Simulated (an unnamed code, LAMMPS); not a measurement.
**Glassy 75SiO2-11Al2O3-11K2O-2BeO (mol %) (141 atoms): a short ab initio trajectory**

Wanted: a short trajectory of glassy 75SiO2-11Al2O3-11K2O-2BeO (mol %) (141 atoms) with its pair distributions.

Method: Kohn-Sham DFT, r2SCAN, PAW (set soft_2), plane waves, in the unnamed code.

### Step 1. Set-up

The cell holds 141 atoms: 33 Si, 10 Al, 10 K, 1 Be and 87 O. Its edges and angles: a = 12.494 Å, b = 12.494 Å, c = 12.494 Å, α = 90.0°, β = 90.0°, γ = 90.0°. 141 atoms (33 Si, 10 Al, 10 K, 1 Be, 87 O) placed at random at 2.41 g/cm³, melted at 4000 K for 10 ps at fixed volume with the Morse and Coulomb pair potential with partial charges (Pedone, Malavasi, Menziani, Cormack and Segre, J. Phys. Chem. B 110, 11780 (2006)). Quenched from 4000 K to 300 K at 50 K/ps and fixed volume, held 10 ps at zero pressure.

Limits known from the start: The quench rate of 50 K/ps is orders of magnitude faster than experiment, which tends to freeze in extra defects. The starting topology of bonds comes from the classical model, and needn't be the one that DFT or experiment would give. Only the Γ point is sampled, in a cell whose shortest periodic width is 12 Å.

### Step 2. How the cell was made

A classical potential supplies the starting structure, since it reaches far longer times than DFT.

This step: classical MD, Morse and Coulomb pair potential with partial charges (Pedone, Malavasi, Menziani, Cormack and Segre, J. Phys. Chem. B 110, 11780 (2006)) (LAMMPS 22 Jul 2025 - Update 4).

The input, in.lmp:

```
# melt-quench of Si33Al10K10Be1O87
units metal
atom_style charge
boundary p p p
region box block 0 12.7222 0 12.7222 0 12.7222
create_box 5 box
mass 1 28.0850   # Si
mass 2 26.9815   # Al
mass 3 39.0983   # K
mass 4 9.0122   # Be
mass 5 15.9990   # O
create_atoms 1 random 33 356990 NULL overlap 1.5 maxtry 2000
create_atoms 2 random 10 356997 NULL overlap 1.5 maxtry 2000
create_atoms 3 random 10 357004 NULL overlap 1.5 maxtry 2000
create_atoms 4 random 1 357011 NULL overlap 1.5 maxtry 2000
create_atoms 5 random 87 357018 NULL overlap 1.5 maxtry 2000
pair_style hybrid/overlay pedone 5.5 coul/long 8.0
pair_coeff * * coul/long
pair_coeff 1 5 pedone 0.340554 2.006700 2.100000 1   # Si-O
pair_coeff 2 5 pedone 0.361581 1.900442 2.164818 0.9   # Al-O
pair_coeff 3 5 pedone 0.011612 2.062605 3.305308 5   # K-O
pair_coeff 4 5 pedone 0.239919 2.527420 1.815405 1   # Be-O
pair_coeff 5 5 pedone 0.042395 1.379316 3.618701 22   # O-O
set type 1 charge 2.4
set type 2 charge 1.8
set type 3 charge 0.6
set type 4 charge 1.2
set type 5 charge -1.2
kspace_style pppm 1.0e-4
neigh_modify delay 0 every 1 check yes
thermo_style custom step time temp pe press density
thermo_modify norm yes
timestep 0.002
thermo 100
# [... 15 lines left out ...]
fix md all nvt temp 4000 300 0.2
run 37000 post no
unfix md
thermo 1666
fix md all npt temp 300 300 0.2 iso 0 0 2
run 5000 post no
unfix md
write_dump all custom glass.dump id type xs ys zs modify sort id
```

Command:

```console
$ lmp -in in.lmp -log none -nocite
```

The program printed:

```text
LAMMPS (22 Jul 2025 - Update 4)
Created orthogonal box = (0 0 0) to (12.7222 12.7222 12.7222)
Created 33 atoms
Created 10 atoms
Created 10 atoms
Created 1 atoms
Created 87 atoms
PPPM initialization ...
  G vector (1/distance) = 0.38864074
  grid = 15 15 15
  estimated relative force accuracy = 4.1448298e-05
   Step          Time           Temp          PotEng         Press         Density
         0   0              0             -0.68614819     629656.78      2.4100151
        88   0.176          0             -15.134941     -17835.069      2.4100151
88 steps with 141 atoms
Minimization stats:
  Stopping criterion = energy tolerance
  Energy initial, next-to-last, final =
    -0.686148192679846  -15.1338788398826  -15.1349406721385
  Force two-norm initial, final = 384.36712 3.023448
  Iterations, force evaluations = 88 104
   Step          Time           Temp          PotEng         Press         Density
[... 7 lines left out ...]
      2499   4.998          4448.8723     -14.724471     -10649.25       2.4100151
      3332   6.664          4033.8106     -14.690914      18544.666      2.4100151
      4165   8.33           3924.0627     -14.685171      49511.518      2.4100151
      4998   9.996          4010.2832     -14.634972      42068.724      2.4100151
      5831   11.662         3664.8462     -14.595634      34161.516      2.4100151
[... 1 line left out ...]
5000 steps with 141 atoms
   Step          Time           Temp          PotEng         Press         Density
[... 12 lines left out ...]
37000 steps with 141 atoms
   Step          Time           Temp          PotEng         Press         Density
[... 1 line left out ...]
     43316   86.632         306.43945     -15.360229     -4147.1797      2.517257
     44982   89.964         347.80645     -15.360695      930.43164      2.5302476
     46648   93.296         281.82309     -15.362469     -3394.7842      2.5594947
     48000   96             270.70749     -15.360108     -9074.328       2.5442556
5000 steps with 141 atoms
```

### Step 3. Dynamics at 900 K

A Langevin thermostat couples each atom to a heat bath, at the price of damped dynamics. The time step is 1.0 fs.

The input, input.yaml:

```yaml
crystal:
  lattice:
    - [12.49439, 0.0, 0.0]
    - [0.0, 12.49439, 0.0]
    - [0.0, 0.0, 12.49439]
  atoms:
    - { symbol: Si, position: [0.71244, 0.94902, 0.01579] }
    - { symbol: Si, position: [0.94947, 0.11537, 0.5998] }
    - { symbol: Si, position: [0.41434, 0.79176, 0.83343] }
    - { symbol: Si, position: [0.70214, 0.73798, 0.38374] }
    - { symbol: Si, position: [0.96465, 0.54856, 0.51198] }
    - { symbol: Si, position: [0.9785, 0.06809, 0.83067] }
    - { symbol: Si, position: [0.25604, 0.40508, 0.43376] }
    - { symbol: Si, position: [0.20587, 0.82111, 0.36633] }
    - { symbol: Si, position: [0.04792, 0.88824, 0.55413] }
    - { symbol: Si, position: [0.65014, 0.31936, 0.52909] }
    - { symbol: Si, position: [0.25626, 0.18667, 0.16738] }
    - { symbol: Si, position: [0.80989, 0.58873, 0.21438] }
    - { symbol: Si, position: [0.12976, 0.58984, 0.33308] }
    - { symbol: Si, position: [0.45546, 0.21208, 0.01743] }
    - { symbol: Si, position: [0.83708, 0.74507, 0.5954] }
    - { symbol: Si, position: [0.39816, 0.89337, 0.4808] }
    - { symbol: Si, position: [0.28722, 0.11634, 0.5215] }
    - { symbol: Si, position: [0.05383, 0.72537, 0.90643] }
    - { symbol: Si, position: [0.31403, 0.07927, 0.76094] }
    - { symbol: Si, position: [0.43948, 0.61614, 0.99617] }
    - { symbol: Si, position: [0.80296, 0.18053, 0.1086] }
    - { symbol: Si, position: [0.10717, 0.5456, 0.73475] }
    - { symbol: Si, position: [0.46559, 0.4084, 0.87006] }
    - { symbol: Si, position: [0.67137, 0.70378, 0.04834] }
    - { symbol: Si, position: [0.20575, 0.85493, 0.75444] }
    - { symbol: Si, position: [0.69769, 0.07719, 0.57836] }
    - { symbol: Si, position: [0.82387, 0.2438, 0.88681] }
    - { symbol: Si, position: [0.69966, 0.98054, 0.33415] }
    - { symbol: Si, position: [0.45027, 0.27147, 0.4087] }
    - { symbol: Si, position: [0.45537, 0.96608, 0.01866] }
    - { symbol: Si, position: [0.03884, 0.37816, 0.92331] }
    - { symbol: Si, position: [0.59123, 0.49924, 0.6837] }
    [... 103 atom lines left out ...]
    - { symbol: O, position: [0.93458, 0.82812, 0.56462] }
    - { symbol: O, position: [0.52424, 0.22598, 0.31129] }
    - { symbol: O, position: [0.7926, 0.68295, 0.30343] }
    - { symbol: O, position: [0.02316, 0.01389, 0.56083] }
    - { symbol: O, position: [0.04585, 0.50743, 0.61979] }
    - { symbol: O, position: [0.05692, 0.64676, 0.78817] }
kpoints:
  mp_grid: { grid: [1, 1, 1] }
hamiltonian:
  xc: r2scan
scf:
  occupations: { method: gaussian, width: 0.05 }
output:
  forces: true
md:
  timestep: 1.0
  n_steps: 49
  ensemble: nvt_langevin
  temperature: 900
  initial_velocities: maxwell_boltzmann
  seed: 5241
```

Command:

```console
$ dft run input.yaml --threads 4 --pin off --max-ram 8192MiB --backend cpu --events-out ev --progress --plain --runs-dir out
```

The program printed:

```text
Warning: md: disabling space-group detection — thermal motion breaks the input geometry's symmetry, so no spatial operation reduces the k-mesh or symmetrises the density; time reversal is kept, so that k and −k are solved as one point where they differ and the mesh holds both, and exact exchange and, on two spinor components, a DFT+U term hold to it where the run has them: [...]
Engine: dft, aarch64-unknown-linux-gnu
Pseudopotentials: kind: paw
Pseudopotential: Si, paw, valence charge 4, recommended cutoff 500 eV (meta_gga), Si.paw
Pseudopotential: Al, paw, valence charge 3, recommended cutoff 500 eV (meta_gga), Al.paw
Pseudopotential: K, paw, valence charge 9, recommended cutoff 500 eV (meta_gga), K.paw
Pseudopotential: Be, paw, valence charge 2, recommended cutoff 500 eV (meta_gga), Be.paw
Pseudopotential: O, paw, valence charge 6, recommended cutoff 500 eV (meta_gga), O.paw
[... 6 lines on functional and potentials left out ...]
Crystal: 141 atoms, lattice volume = 1950.496 Å³
Basis set: ecut = 500 eV, 49509 PW (Γ), exchange–correlation on 384×384×384 points (64 copies of the dense FFT grid, shifted against one another)
Bands: 529, of which v1, the nominal top of the filled ones, is band 388 counted from 1 (387 counted from 0)
Symmetry: 1 space group operations
k-points: 1
[... 16 lines on functional and potentials left out ...]
Initial density: superposition of atomic densities (neutral atoms: chi_scale 0, normalization atom), corrected by the library's trained network
Initial wavefunctions: pseudopotential atomic-orbital guess
Functional: x = r2scan, c = r2scan; τ floored in thin density (d = 2e-4 eV/Å³)
SCF iter   1: F=—  HF=-91650.783398 eV  |F-HF|=—  |Δ(HF+E_count)|=         —  Δρ=7.13e-3  dr2=1.03e0  dr2_τ=1.10e1  ethr=1.77e-3  ⟨swp⟩=5.0  Hψ=2300  notcnv=0  defer=131
preconditioner: auto → Resta (q_TF=auto, 2.340 Å⁻¹)  ε∞=2.8  [insulator: Δε(μ)=4.677 eV  Ē_g=17.166 eV  σ=0.050 eV  W_gap=1.00  n_scr=436 (ndim 8)  ℏωp=23.1 eV  f_vac=0.134  D(μ)=0.00/eV (n_scr^D=0)  ε∞_Penn≈2.8]
SCF iter   2: F=—  HF=-91654.645175 eV  |F-HF|=—  |Δ(HF+E_count)|=    3.86e0  Δρ=4.51e-3  dr2=2.64e-1  dr2_τ=2.37e-2  ethr=1.33e-4  ⟨swp⟩=3.0  Hψ=998  notcnv=0  defer=134
SCF iter   3: F=—  HF=-91654.611177 eV  |F-HF|=—  |Δ(HF+E_count)|=   3.40e-2  Δρ=9.98e-4  dr2=1.85e-2  dr2_τ=3.59e-3  ethr=3.40e-5  ⟨swp⟩=2.0  Hψ=694  notcnv=0  defer=55
automatic band count: iteration 3 solves 450 bands in place of 529: the levels show a gap, and the empty bands left out lie too high to hold charge; the band table lists the bands solved (type scf.n_extra_bands for more)
SCF iter   4: F=—  HF=-91654.609318 eV  |F-HF|=—  |Δ(HF+E_count)|=   1.86e-3  Δρ=4.39e-4  dr2=2.64e-3  dr2_τ=5.26e-4  ethr=2.38e-6  ⟨swp⟩=2.0  Hψ=731  notcnv=0  defer=55
SCF iter   5: F=—  HF=-91654.608958 eV  |F-HF|=—  |Δ(HF+E_count)|=   3.60e-4  Δρ=1.16e-4  dr2=2.28e-4  dr2_τ=2.25e-5  ethr=3.41e-7  ⟨swp⟩=2.0  Hψ=700  notcnv=0  defer=55
SCF iter   6: F=—  HF=-91654.609057 eV  |F-HF|=—  |Δ(HF+E_count)|=   9.89e-5  Δρ=5.00e-5  dr2=4.46e-5  dr2_τ=4.82e-6  ethr=2.93e-8  ⟨swp⟩=2.0  Hψ=771  notcnv=0  defer=55
SCF iter   7: F=—  HF=-91654.609587 eV  |F-HF|=—  |Δ(HF+E_count)|=   5.30e-4  Δρ=1.44e-5  dr2=4.29e-6  dr2_τ=4.70e-7  ethr=5.75e-9  ⟨swp⟩=2.0  Hψ=792  notcnv=0  defer=55
SCF iter   8: F=—  HF=-91654.609589 eV  |F-HF|=—  |Δ(HF+E_count)|=   2.19e-6  Δρ=6.89e-6  dr2=9.96e-7  dr2_τ=6.69e-8  ethr=5.52e-10  ⟨swp⟩=3.0  Hψ=784  notcnv=0  defer=55
SCF iter   9: F=-91654.609590 eV  HF=-91654.609590 eV  |F-HF|=2.95e-8  |Δ(HF+E_count)|=   1.23e-7  Δρ=1.81e-6  dr2=6.92e-8  dr2_τ=7.19e-9  ethr=1.29e-11  ⟨swp⟩=3.0  Hψ=1615  notcnv=0
SCF 1 converged in 9 iterations: F = -91654.609590 eV  dr2 = 6.92e-8
  greatest PAW one-centre occupation: 0.989 electrons in one spin orbital (limit 2), on the K atom at site 50 (counted from 0), in its partial waves of l = 0
md step     0: t =     0.00 fs  T =   893.6 K  F+E_penalty+E_count = -91654.60958956 eV  E_kin = 16.286760 eV  (9 SCF iters)
[... from here on, the SCF cycles and remarks between the steps are left out ...]
md step     1: t =     1.00 fs  T =   904.8 K  F+E_penalty+E_count = -91654.71392231 eV  E_kin = 16.489754 eV  (9 SCF iters)
md step     2: t =     2.00 fs  T =   913.7 K  F+E_penalty+E_count = -91654.72332221 eV  E_kin = 16.653057 eV  (9 SCF iters)
md step     3: t =     3.00 fs  T =   915.5 K  F+E_penalty+E_count = -91654.61637333 eV  E_kin = 16.685562 eV  (8 SCF iters)
md step     4: t =     4.00 fs  T =   900.1 K  F+E_penalty+E_count = -91654.40720110 eV  E_kin = 16.405114 eV  (9 SCF iters)
md step     5: t =     5.00 fs  T =   894.2 K  F+E_penalty+E_count = -91654.13210343 eV  E_kin = 16.298258 eV  (6 SCF iters)
md step     6: t =     6.00 fs  T =   880.6 K  F+E_penalty+E_count = -91653.81121420 eV  E_kin = 16.048942 eV  (6 SCF iters)
md step     7: t =     7.00 fs  T =   851.1 K  F+E_penalty+E_count = -91653.42966097 eV  E_kin = 15.510973 eV  (6 SCF iters)
md step     8: t =     8.00 fs  T =   845.7 K  F+E_penalty+E_count = -91653.02047596 eV  E_kin = 15.412873 eV  (6 SCF iters)
md step     9: t =     9.00 fs  T =   806.6 K  F+E_penalty+E_count = -91652.62498823 eV  E_kin = 14.701411 eV  (6 SCF iters)
md step    10: t =    10.00 fs  T =   789.5 K  F+E_penalty+E_count = -91652.24861672 eV  E_kin = 14.389996 eV  (9 SCF iters)
md step    11: t =    11.00 fs  T =   770.3 K  F+E_penalty+E_count = -91651.87845674 eV  E_kin = 14.038462 eV  (6 SCF iters)
md step    12: t =    12.00 fs  T =   761.5 K  F+E_penalty+E_count = -91651.52001436 eV  E_kin = 13.879553 eV  (6 SCF iters)
md step    13: t =    13.00 fs  T =   728.6 K  F+E_penalty+E_count = -91651.17533378 eV  E_kin = 13.279344 eV  (6 SCF iters)
md step    14: t =    14.00 fs  T =   728.9 K  F+E_penalty+E_count = -91650.87080038 eV  E_kin = 13.283870 eV  (6 SCF iters)
md step    15: t =    15.00 fs  T =   693.4 K  F+E_penalty+E_count = -91650.61250256 eV  E_kin = 12.638329 eV  (6 SCF iters)
md step    16: t =    16.00 fs  T =   680.2 K  F+E_penalty+E_count = -91650.39088937 eV  E_kin = 12.397312 eV  (6 SCF iters)
md step    17: t =    17.00 fs  T =   678.1 K  F+E_penalty+E_count = -91650.22596604 eV  E_kin = 12.357912 eV  (6 SCF iters)
md step    18: t =    18.00 fs  T =   677.0 K  F+E_penalty+E_count = -91650.15307209 eV  E_kin = 12.338133 eV  (6 SCF iters)
md step    19: t =    19.00 fs  T =   647.9 K  F+E_penalty+E_count = -91650.15992110 eV  E_kin = 11.807539 eV  (6 SCF iters)
md step    20: t =    20.00 fs  T =   657.8 K  F+E_penalty+E_count = -91650.24521233 eV  E_kin = 11.989227 eV  (9 SCF iters)
md step    21: t =    21.00 fs  T =   676.9 K  F+E_penalty+E_count = -91650.38342263 eV  E_kin = 12.337328 eV  (6 SCF iters)
md step    22: t =    22.00 fs  T =   700.1 K  F+E_penalty+E_count = -91650.53278313 eV  E_kin = 12.759806 eV  (6 SCF iters)
md step    23: t =    23.00 fs  T =   728.7 K  F+E_penalty+E_count = -91650.66197530 eV  E_kin = 13.280397 eV  (6 SCF iters)
[...]
md step    42: t =    42.00 fs  T =   883.0 K  F+E_penalty+E_count = -91652.16411956 eV  E_kin = 16.092593 eV  (6 SCF iters)
md step    43: t =    43.00 fs  T =   893.9 K  F+E_penalty+E_count = -91652.28520572 eV  E_kin = 16.291675 eV  (6 SCF iters)
md step    44: t =    44.00 fs  T =   894.8 K  F+E_penalty+E_count = -91652.34406274 eV  E_kin = 16.308780 eV  (6 SCF iters)
md step    45: t =    45.00 fs  T =   879.4 K  F+E_penalty+E_count = -91652.32999019 eV  E_kin = 16.027142 eV  (6 SCF iters)
md step    46: t =    46.00 fs  T =   882.6 K  F+E_penalty+E_count = -91652.25585876 eV  E_kin = 16.086215 eV  (6 SCF iters)
md step    47: t =    47.00 fs  T =   860.5 K  F+E_penalty+E_count = -91652.10403410 eV  E_kin = 15.683921 eV  (6 SCF iters)
md step    48: t =    48.00 fs  T =   866.4 K  F+E_penalty+E_count = -91651.87825541 eV  E_kin = 15.790440 eV  (6 SCF iters)
md step    49: t =    49.00 fs  T =   827.6 K  F+E_penalty+E_count = -91651.59023923 eV  E_kin = 15.082896 eV  (9 SCF iters)
iter 1 solved again at ethr=2.30e-12 eV; its pass at ethr=3.10e-3 eV (dr2=1.78e-8 eV) is discarded
SCF iter   1: F=—  HF=-91651.590239 eV  |F-HF|=—  |Δ(HF+E_count)|=         —  Δρ=9.96e-7  dr2=1.80e-8  dr2_τ=2.34e-9  ethr=2.30e-12  ⟨swp⟩=15.0  Hψ=2785  notcnv=0  defer=2
preconditioner: auto → Resta (q_TF=auto, 2.340 Å⁻¹)  ε∞=2.9  [insulator: Δε(μ)=3.578 eV  Ē_g=16.950 eV  σ=0.050 eV  W_gap=1.00  n_scr=436 (ndim 8)  ℏωp=23.1 eV  f_vac=0.137  D(μ)=0.00/eV (n_scr^D=0)  ε∞_Penn≈2.9]
SCF iter   2: F=-91651.590239 eV  HF=-91651.590239 eV  |F-HF|=3.97e-9  |Δ(HF+E_count)|=   2.40e-9  Δρ=3.26e-7  dr2=3.62e-9  dr2_τ=4.25e-10  ethr=2.30e-12  ⟨swp⟩=4.0  Hψ=1224  notcnv=0
SCF 51 converged in 2 iterations: F = -91651.590239 eV  dr2 = 3.62e-9
SCF converged after 2 iterations
Free energy (F): -91651.590239 eV
Harris-Foulkes:  -91651.590239 eV  (|F-HF|=3.97e-9)
Internal energy: -91651.590239 eV  (E = F + TS)
E sigma→0 (E₀):  -91651.590239 eV
Fermi energy:    5.701187 eV
--- Per-component energies (eV) ---
  E_band       = -4173.205758
  E_kinetic    = 19935.113768
  E_local      = -50775.641842  (includes V_loc(G=0)·N_el)
  E_nonlocal   = 5111.614850
  E_hartree    = 18815.317932
  E_xc         = -9903.754452
  E_vxc        = -13211.614871  (∫ρ·V_xc dr)
  E_paw        = -43815.341042  (= ΣΔE_a)
  E_vpaw       = -3689.875011  (= ΣTr[D̂ρ^β])
  E_aug_tail   = 0.092017  (compensation charges beyond the density's cutoff)
  E_vtau       = 826.469540  (kinetic-family band-sum trace: ∫τ·v_τ [+ j·A + Jᵃ·Aᵃ] dr)
  E_ewald      = -31011.115364
  E_core_change = -7.876106  (= ΣΔE_core)
  E_smearing   = -0.000000  (= −TS)
  E_closure    = -0.000000  (closes the sum)
  Σ components = -91651.590239   (vs F -91651.590239, Δ=0.00e0)
--- Forces (eV/Å), atoms counted from 1 ---
  atom   1  Si    -2.04149041     2.04234286     1.31152672
  atom   2  Si     0.37787583     1.59720178    -1.61047650
  atom   3  Si     1.02051552     1.37162427     2.60989805
  atom   4  Si     3.61150224    -1.19516479     0.72597407
  atom   5  Si    -1.68275156    -0.82334089    -0.69258981
  atom   6  Si    -2.61980866    -1.97169743    -1.56732792
  atom   7  Si     0.14125571    -0.02185115     1.03052517
  atom   8  Si    -0.35760282     0.12695069    -0.58831263
  atom   9  Si    -0.47758734    -3.15990439    -0.33376379
  atom  10  Si     1.38144836     1.60228041    -4.25375277
  atom  11  Si     0.41183928     2.08795275    -0.24802399
  atom  12  Si     1.92907310    -0.02654913    -1.42674710
  atom  13  Si     2.45187217     1.37715920    -0.43476102
  atom  14  Si     0.96717512     0.39011789     0.81633445
[...]
atom 140  O     -0.67508392    -0.42254327     0.30022516
  atom 141  O      0.93246003    -2.67924960     0.14143532
  max |Σ_I F_I| component: 1.46e-4 eV/Å
--- MD trajectory: 49 steps, t = 0.0 → 49.0 fs ---
  final state: T = 827.6 K   F+E_penalty+E_count = -91651.59023923 eV   E_kin = 15.082896 eV
```

Elapsed: 41 min, on 4 threads of Arm Neoverse V2, shared host; peak memory 5.8 GiB.

In the SCF lines HF is the Harris–Foulkes energy and dr2 the Hartree energy of the density residual, in eV; the loop may stop once dr2 is under the threshold and the program's other checks hold. Hψ counts applications of the Hamiltonian.

The program notes that it switched symmetry off.

Rows from the run:

```csv
time (fs),T (K),potential (meV/atom)
0.0,894,0.0
3.0,915,0.0
7.0,851,8.4
10.0,790,16.7
13.0,729,24.4
16.0,680,29.9
20.0,658,31.0
23.0,729,28.0
26.0,715,27.6
29.0,766,25.7
33.0,795,19.8
36.0,816,19.5
39.0,848,19.8
42.0,883,17.3
46.0,883,16.7
49.0,828,21.4
```

Mean square displacement from the first frame to the last: Si 0.028 Å², Al 0.050 Å², K 0.099 Å², Be 0.21 Å², O 0.066 Å².

Table of mean square displacement by time lag:

```csv
time lag (fs),Al (Å²),Be (Å²),K (Å²),O (Å²),Si (Å²)
1.00,8.4e-5,2.3e-4,5.7e-5,1.2e-4,6.5e-5
2.00,3.4e-4,9.2e-4,2.3e-4,4.9e-4,2.6e-4
3.00,7.5e-4,0.00205,5.1e-4,0.00108,5.8e-4
5.00,0.00203,0.00552,0.00142,0.00290,0.00155
6.00,0.00288,0.00778,0.00203,0.00410,0.00219
7.00,0.00386,0.0104,0.00276,0.00545,0.00291
8.00,0.00496,0.0132,0.00359,0.00695,0.00370
9.00,0.00617,0.0163,0.00453,0.00856,0.00454
11.00,0.00886,0.0230,0.00670,0.0121,0.00636
12.00,0.0103,0.0266,0.00793,0.0139,0.00731
13.00,0.0118,0.0304,0.00926,0.0158,0.00826
14.00,0.0134,0.0343,0.0107,0.0177,0.00921
15.00,0.0150,0.0384,0.0122,0.0196,0.0102
17.00,0.0182,0.0471,0.0154,0.0233,0.0120
18.00,0.0199,0.0517,0.0172,0.0251,0.0128
19.00,0.0215,0.0567,0.0190,0.0269,0.0136
20.00,0.0232,0.0620,0.0209,0.0286,0.0144
21.00,0.0248,0.0675,0.0228,0.0303,0.0152
23.00,0.0279,0.0798,0.0269,0.0334,0.0165
24.00,0.0293,0.0865,0.0291,0.0349,0.0172
25.00,0.0308,0.0935,0.0313,0.0364,0.0177
```

Over the second half of 49 fs the temperature averages 818 K, rising from about 737 to 869 K (means over the first and last quarter of that half). From first frame to last Be has the largest mean square displacement, 0.21 Å² at the end; the farthest move is 0.62 Å. The run spans 0.05 ps, too short for its means to be equilibrium values.

(Continued in part 2 of 2.)

[Logs are printed without paths, hosts, clocks, repeated set-up lines and the standing remarks that a program may print on its own settings, such as how far it seeks lower states.]

[Hosts, paths, dates, database ids (printed as entryN), source tags and the programs' standing remarks are cut or masked in the printed files.]
